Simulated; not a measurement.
# The substitutional impurity Bi_O in RbIO3 (R3m) at charge −1, part 2 of 2

Wanted: the geometry of Bi_O at charge −1 in RbIO3 (R3m), and the states that it brings. We take a cell of 60 host atoms with 1 O taken out and 1 Bi put in.

Plane-wave PAW DFT, PBEsol; relaxation and single points of a defect supercell at fixed charge in a uniform background.

So far: Starting point; Geometry, PBEsol.

## 3. Levels and charges at this geometry

Level of this step: plane-wave PAW DFT, PBEsol; single point of a charged defect supercell on the structure relaxed with PBEsol.

Defect states can disperse in a cell of this size, so the energy is taken again at a 2×2×2 shifted mesh, on the relaxed structure. This run also reports how far each state near the gap is spread.

The sampling is now a 2×2×2 shifted mesh.

File qm1.point/input.yaml:

```yaml
crystal:
  checkpoint: "../qm1.relax.run"
  host: checkpoint
total_charge: -1
basis:
  ecutwfc: 420
  xc_grid: 2
hamiltonian:
  xc: pbesol
kpoints:
  mp_grid: { grid: [2, 2, 2], shift: [0.5, 0.5, 0.5] }
scf:
  occupations: { method: fermi_dirac, width: 0.01 }
  max_iter: 100
output:
  forces: true
  eigenvalues: true
  charged_corrections:
    epsilon: [4.11, 4.11, 3.51]
    static_epsilon: [9.15, 9.15, 7.48]
    defect_position: [0.51961, 0.371922, 0.387882]
  eigenstates: { localisation: true }
  populations: true
  band_densities: [{ bands: [v1, v1] }, { bands: [c1, c1] }]
  write_density: true
  write_potential: true
  volumetric_format: npy
  elf: true
checkpoint:
  read: "../qm1.relax.run"
  write: "../qm1.point.run"
  compress: false
  write_wavefunctions: false
  write_every: 100000
```

Launch:

```sh
$ dft run input.yaml --threads 4 --pin off --max-ram 7536MiB --backend cpu --events-out ev --progress --plain --runs-dir out
```

Numbers of over 12 decimals in the logs are rounded to 6 here.

What it wrote:

```text
[...]
crystal.checkpoint: the structure is that of <dir>, a `relax` run, at its step 14: its result, under pbesol at a charge of -1 e; 60 atoms read, 0 with a starting moment; crystal.structure_sha256 for this input is
[...]
Crystal: 60 atoms, lattice volume = 1080.247 Å³
Basis set: ecut = 420 eV, 21113 PW (Γ), exchange–correlation on 144×144×180 points (8 copies of the dense FFT grid, shifted against one another)
Bands: 329, of which v1, the nominal top of the filled ones, is band 269 counted from 1 (268 counted from 0)
Symmetry: 1 space group operations
[...]
k-points: 4 of 8 (time reversal used)
[...]
Stability of the state it starts from, as read at its close in the unpolarized treatment: not read negative (Ritz values of 1 − χ₀K, real part plus size of imaginary part, from 1.1 to 1.3, by its mixing steps under no symmetry)
[...]
iter 1 solved again at ethr=1.05e-5 eV; its pass at ethr=3.10e-3 eV (dr2=5.65e-2 eV) is discarded
[...]
SCF iter   9: F=-159619.430055 eV  HF=-159619.430055 eV  |F-HF|=1.62e-8  |Δ(HF+E_count)|=   6.86e-8  Δρ=1.86e-6  dr2=4.00e-8  ethr=1.86e-11  ⟨swp⟩=17.5  Hψ=10709  notcnv=0
SCF 1 converged in 9 iterations: F = -159619.430055 eV  dr2 = 4.00e-8
[...]
SCF converged after 9 iterations
Free energy (F): -159619.430055 eV
[...]
Internal energy: -159619.430055 eV  (E = F + TS)
E sigma→0 (E₀):  -159619.430055 eV
Fermi energy:    8.139997 eV
[...]
--- Forces (eV/Å), atoms counted from 1 ---
  atom   1  Rb    -0.00203498     0.00182495     0.00317332
  atom   2  Rb    -0.00546322     0.00039070     0.00338371
  [... 1 atom left out ...]
  atom   4  Rb    -0.00265269    -0.00663828    -0.00082431
  [... 6 atoms left out ...]
  atom  11  I      0.04438677     0.24346998    -0.23419830
  [... 2 atoms left out ...]
  atom  14  O     -0.01443815    -0.02191648     0.03881161
  [... 2 atoms left out ...]
  atom  17  O     -0.01103786    -0.01473480     0.02044783
  [... 5 atoms left out ...]
  atom  23  Bi    -0.03470464     0.07366226     0.14146483
  [... 5 atoms left out ...]
  atom  29  O      0.02538285    -0.00003811     0.06262452
  atom  30  O     -0.01020092    -0.00321242    -0.00094343
  [... 1 atom left out ...]
  atom  32  Rb     0.00571489     0.01281521     0.00797178
  [... 7 atoms left out ...]
  atom  40  I     -0.00095851     0.15021733    -0.16922832
  [... 20 atoms left out ...]
  max |Σ_I F_I| component: 5.73e-5 eV/Å
[...]
F Makov-Payne    = n/a  (the rows are of the electrons' constant alone; dft place-levels tells what screens the charge)
[...]
--- Band table (eV) ---
[...]
[... further k-points left out ...]
--- Löwdin populations: 60 sites ---
  site symbol       q [e]
     0     Rb      8.2212
     1     Rb      8.2299
  [... 1 atom left out ...]
     3     Rb      8.2389
  [... 6 atoms left out ...]
    10      I     15.2153
  [... 2 atoms left out ...]
    13      O      6.9135
  [... 2 atoms left out ...]
    16      O      6.8860
  [... 5 atoms left out ...]
    22     Bi     15.4434
  [... 5 atoms left out ...]
    28      O      6.9108
    29      O      6.8931
  [... 1 atom left out ...]
    31     Rb      8.2378
  [... 7 atoms left out ...]
    39      I     14.9534
  [... 20 atoms left out ...]
  spilling = 0.009668 (of n_electrons = 538.000000)
--- Band densities, each state counted as filled ---
  window                                       electrons  max residual (eV)  cut levels
  bands: [v1, v1]                               2.000000             1.8e-9           0
  bands: [c1, c1]                               2.000000             7.2e-5           0
```

It took 2.5 min on 4 threads of Arm Neoverse V1, shared host; peak memory 5.7 GiB.

Under PBEsol at a 2×2×2 shifted mesh the largest force component on this structure is 0.60 eV/Å, so it isn't at rest in these settings.

From eigenstates.tsv, first k-point; energies on the run's zero. The participation number counts the atoms that a state is spread over, of 60; bands count from 0.

```tsv
spin	band	energy (eV)	occupation	participation	largest share on	share
both	263	5.594	2.00	33.8	O18	0.06
both	264	5.665	2.00	21.5	O24	0.12
both	265	5.915	2.00	17.2	O24	0.14
both	266	6.565	2.00	10.7	I11	0.19
both	267	7.271	2.00	5.0	Bi23	0.42
both	268	7.574	2.00	3.9	Bi23	0.49
both	269	8.780	0.00	33.0	I11	0.08
both	270	9.006	0.00	38.3	I40	0.06
both	271	9.255	0.00	35.5	I38	0.06
both	272	9.430	0.00	31.2	I11	0.08
both	273	9.718	0.00	38.8	I9	0.06
```

Under PBEsol at the first k-point of a 2×2×2 shifted mesh, the highest filled state is spread over 4 of 60 atoms, and the lowest empty one, 1.21 eV above it, is spread over 33 of 60 atoms.

Löwdin populations of the atoms near the centre, and their excess over far atoms of the same element, which can also hold differences between inequivalent host sites (the log counts sites from 0):

```tsv
atom	distance from the centre (Å)	electrons	excess
Bi23	0.52	15.443	-
I11	2.25	15.215	0.581
I40	3.01	14.953	0.319
O14	3.23	6.913	-0.001
O29	3.29	6.911	-0.004
O17	3.32	6.886	-0.029
Rb32	3.38	8.238	0.009
O30	3.42	6.893	-0.022
```

Smooth density of the highest filled band in the ab plane at fractional z = 0.388, through the centre, with atoms of Rb and I and O and Bi within 0.45 Å of it.

Ten steps, logarithmic in the rise over the least value, from '0' (0.000 Å⁻³) to '9' (0.079 Å⁻³), each cell a mean:
```
0000000000000110000000000000
1100000110000111100000000001
1320000000000001110000000001
0121000000000111110000000000
0000000000000121110011110000
1000000000000111110013331001
1100000000001221100012321001
1100000000000121000000100001
0000000001222100000000000000
0000000013455432110000000000
0000000124567765432000000000
0000000124678887654200000000
0000000124678999875420110000
0000000123568887887531000000
0000000013456667778753100000
0000000012345567868864210000
0000001101245677679975310000
0000010110135678999976420000
0000010010024568999876420000
1000000000012456788765310001
1000000000001234566654210000
0100000000000012334332100000
0110000000000000111100000000
0000000000000000000000000000
```
Columns run along a (10.1 Å), rows up along b (10.1 Å). Atoms in or near the plane, at fractional coordinates: Rb at (0.25, 0.26), I at (0.50, 0.84), O at (0.81, 0.75), Bi at (0.56, 0.35), O at (0.02, 0.88).

Smooth density of the lowest empty band in the ab plane at fractional z = 0.388, through the centre, with atoms of Rb and I and O and Bi within 0.45 Å of it.

Values in units of 1e-2 Å⁻³, 13 rows by 16 columns, each cell a mean:
```
0.5 0.2 0.2 0.1 0.2 0.2 0.2 0.8 0.4 0.1 0.0 0.0 0.0 0.0 0.0 0.1
0.9 0.6 0.0 0.0 0.0 0.0 0.2 0.5 0.3 0.3 0.2 0.0 0.0 0.0 0.1 0.3
0.6 0.2 0.1 0.0 0.0 0.0 0.0 0.1 0.5 1.2 0.8 0.3 0.6 0.7 0.2 0.7
1.3 0.6 0.1 0.0 0.0 0.0 0.0 0.0 0.1 0.5 0.6 0.4 1.1 1.1 0.2 1.2
0.6 0.6 0.3 0.1 0.0 0.1 0.1 0.0 0.0 0.0 0.1 0.1 0.1 0.0 0.0 0.4
0.1 0.2 0.1 0.1 0.0 0.1 0.2 0.1 0.1 0.1 0.0 0.0 0.0 0.0 0.0 0.0
0.0 0.0 0.0 0.0 0.1 0.1 0.2 0.2 0.1 0.2 0.1 0.0 0.0 0.0 0.0 0.0
0.0 0.0 0.0 0.0 0.0 0.1 0.4 0.5 0.3 0.2 0.2 0.1 0.0 0.0 0.0 0.0
0.0 0.0 0.0 0.0 0.0 0.1 0.3 0.8 0.4 0.3 0.1 0.1 0.0 0.0 0.0 0.0
0.1 0.0 0.0 0.0 0.1 0.0 0.1 0.4 0.7 0.5 0.3 0.1 0.0 0.0 0.1 0.1
0.2 0.0 0.0 0.0 0.0 0.0 0.0 0.1 0.2 0.3 0.3 0.1 0.0 0.0 0.1 0.3
0.5 0.3 0.1 0.0 0.0 0.0 0.1 0.1 0.1 0.1 0.1 0.1 0.0 0.0 0.1 0.5
0.5 0.6 0.3 0.1 0.0 0.0 0.1 0.3 0.1 0.0 0.0 0.0 0.0 0.0 0.0 0.2
```
Columns run along a (10.1 Å), rows up along b (10.1 Å). Atoms in or near the plane, at fractional coordinates: Rb at (0.25, 0.26), I at (0.50, 0.84), O at (0.81, 0.75), Bi at (0.56, 0.35), O at (0.02, 0.88).

Valence density in the ab plane at fractional z = 0.388, through the centre, with atoms of Rb and I and O and Bi within 0.45 Å of it. It is the smooth field of the valence electrons, not physical close to the nuclei.

Ten steps, logarithmic in the rise over the least value, from '0' (0 e/Å³) to '9' (12 e/Å³), each cell a mean:
```
4321002454322221000000000123
6642001345434553210000000135
7763100133346886421001000025
5663100011235898531123211013
3442100000123688532235642111
2211000000013455421246875322
3210000000012343221125775433
5421000000001233210012454445
5432000000000111100000122234
4442100000000000000001111123
3443100000000000000012221112
2232100000011111100023443111
0111100000012333211113444210
0000000000012456532112344210
0000111100012478763211222210
0001344320012468875210011100
0002456542101246775310000000
1001456554200123443210000011
2101256665310011222110000112
2110124554210000111100000012
2110002332100000000000000011
1110000111000000000010000001
1111001111000000000011100011
2211001332111100000011100011
```
Columns run along a (10.1 Å), rows up along b (10.1 Å). Atoms in or near the plane, at fractional coordinates: Rb at (0.25, 0.26), I at (0.50, 0.84), O at (0.81, 0.75), Bi at (0.56, 0.35), O at (0.02, 0.88).

From the caveats of place-levels on the PBEsol run of this state at a 2×2×2 shifted mesh, each cut to its opening words:

- charge −1: it parts from the run at its places by a charge that spreads by about 2.1 Å along one vector (1.6 Å or more is wide), by its potential at epsilon [4.11, 4.11, [...]
- charge −1: the host's ions (past the first shell or, of a walk that freed a part, those that it held) aren't shown at rest: they stand up to 0.641 Å off their sites, 7.71 [...]
- charge −1: its sublattices stand up to 0.0167 Å off the host's, which by the two runs' forces adds about +0.01 eV to its energy against the host's, and moves the band [...]
- charge −1: its displacements don't fall off away from the defect: farther atoms stand 0.085 Å off the host's places

## 4. What came out

```json
{
  "charge": "−1",
  "total moment": "none, the run has no spin polarisation",
  "energy gained in the first finished relaxation of this state as set up": "14.55 eV, from the randomly displaced start",
  "largest displacement from the ideal sites": "0.64 Å",
  "neighbours of Bi23": "I 2.68, I 2.77, O 3.15, O 3.17, Rb 3.24, O 3.31 Å",
  "move of Bi23 off its site": "0.52 Å",
  "highest filled state at the first k-point": "spread over 4 of 60 atoms",
  "lowest empty state at the first k-point": "1.21 eV above it, spread over 33 of 60 atoms"
}
```

**Reading.** At charge −1 the cell relaxes by 14.55 eV from its start (a figure that depends in part on that start) in its first finished relaxation; after the last one (PBEsol) atoms stand up to 0.64 Å from the ideal sites; at the first k-point the highest filled state is spread over 4 of 60 atoms and the lowest empty one lies 1.21 eV above it. place-levels (PBEsol) holds charge −1 at 0 μB, and puts (0/−1) at 1.86 eV above the valence top, with a gap of 2.45 eV. The energy fell by 14.547 eV from the randomly displaced start; against the sites as typed, O58 ends farthest off, by 0.64 Å, once the mean shift is taken out. Against a neutral run at the same places, place-levels reads the difference in charge as wide (2.14 Å where it is widest against the cell, wide from 1.55 Å); the carrier so read can be that of either run. Keep in mind: PBEsol makes the gap too small and tends to spread out bound carriers; spin–orbit coupling, which can matter with heavy atoms, is left out; force components of up to 0.60 eV/Å remain in a run at the final settings.

[Logs are printed without paths, hosts, clocks, repeated set-up lines and the standing remarks that a program may print on its own settings, such as how far it seeks lower states.]

[Hosts, paths, dates, database ids (printed as entryN), source tags and the programs' standing remarks are cut or masked in the printed files.]

[A defect's name tells the site on which it was built; relaxed atoms can leave that site.]

[For some hosts the program warned that the k-mesh of the response run may be too coarse for force constants and the static dielectric constant; such warnings are not shown here.]
